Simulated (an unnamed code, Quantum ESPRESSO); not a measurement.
Consider CdF2, space group Fm-3m.

Symmetry: Fm-3m, No. 225, cubic system. The conventional cell has a = 5.298 Å, b = 5.298 Å, c = 5.298 Å, α = 90.00°, β = 90.00°, γ = 90.00°. Nearest to Cd lie 8 F at 2.29 Å. Nearest to F lie 4 Cd at 2.29 Å. Farther neighbours and most contacts between anions are not listed.

```
Cd F
1.0
    -2.64899    0.00000    2.64899
     0.00000    2.64899    2.64899
    -2.64899    2.64899    0.00000
Cd F
1 2
Direct
  0.00000 0.00000 0.00000
  0.75000 0.75000 0.75000
  0.25000 0.25000 0.25000
```

Computed with the unnamed code: DFT LDA, scalar-relativistic, plane waves, PseudoDojo norm-conserving pseudopotentials. Settings: cutoff 1387.78 eV, 8×8×8 k-mesh, fixed occupations.

Activity x (w_L - w)^4 (n + 1)/w, 532 nm, 300 K.

**Question.** Give the Raman spectrum at this level of theory.

3 atoms give 6 optical modes at Γ; symmetry groups them and decides which can show, and 1 distinct line is stronger than 1 % of the strongest. The crystal has an inversion centre, so only even (g) modes are Raman active. The strongest Raman line lies at 319 cm⁻¹ (T2g).

Raman lines, with heights relative to the strongest:

```
position (cm⁻¹)  label  Stokes intensity, strongest 100
            238    T1u                              0.0
            319    T2g                              100
```

Run time: 3.7 min on 4 threads of Arm Neoverse V1, shared host (unnamed code, DFPT phonons and Raman tensors, LDA, CdF2, 3 atoms, k-mesh 8×8×8, cutoff 1387.8 eV).

[Host names and launcher messages were left out of these logs when they were recorded.]

[Logs are printed without paths, hosts, clocks, repeated set-up lines and the standing remarks that a program may print on its own settings, such as how far it seeks lower states.]

[Hosts, paths, dates, database ids (printed as entryN), source tags and the programs' standing remarks are cut or masked in the printed files.]

[This study's Quantum ESPRESSO runs used a patched development version (8.0dev).]
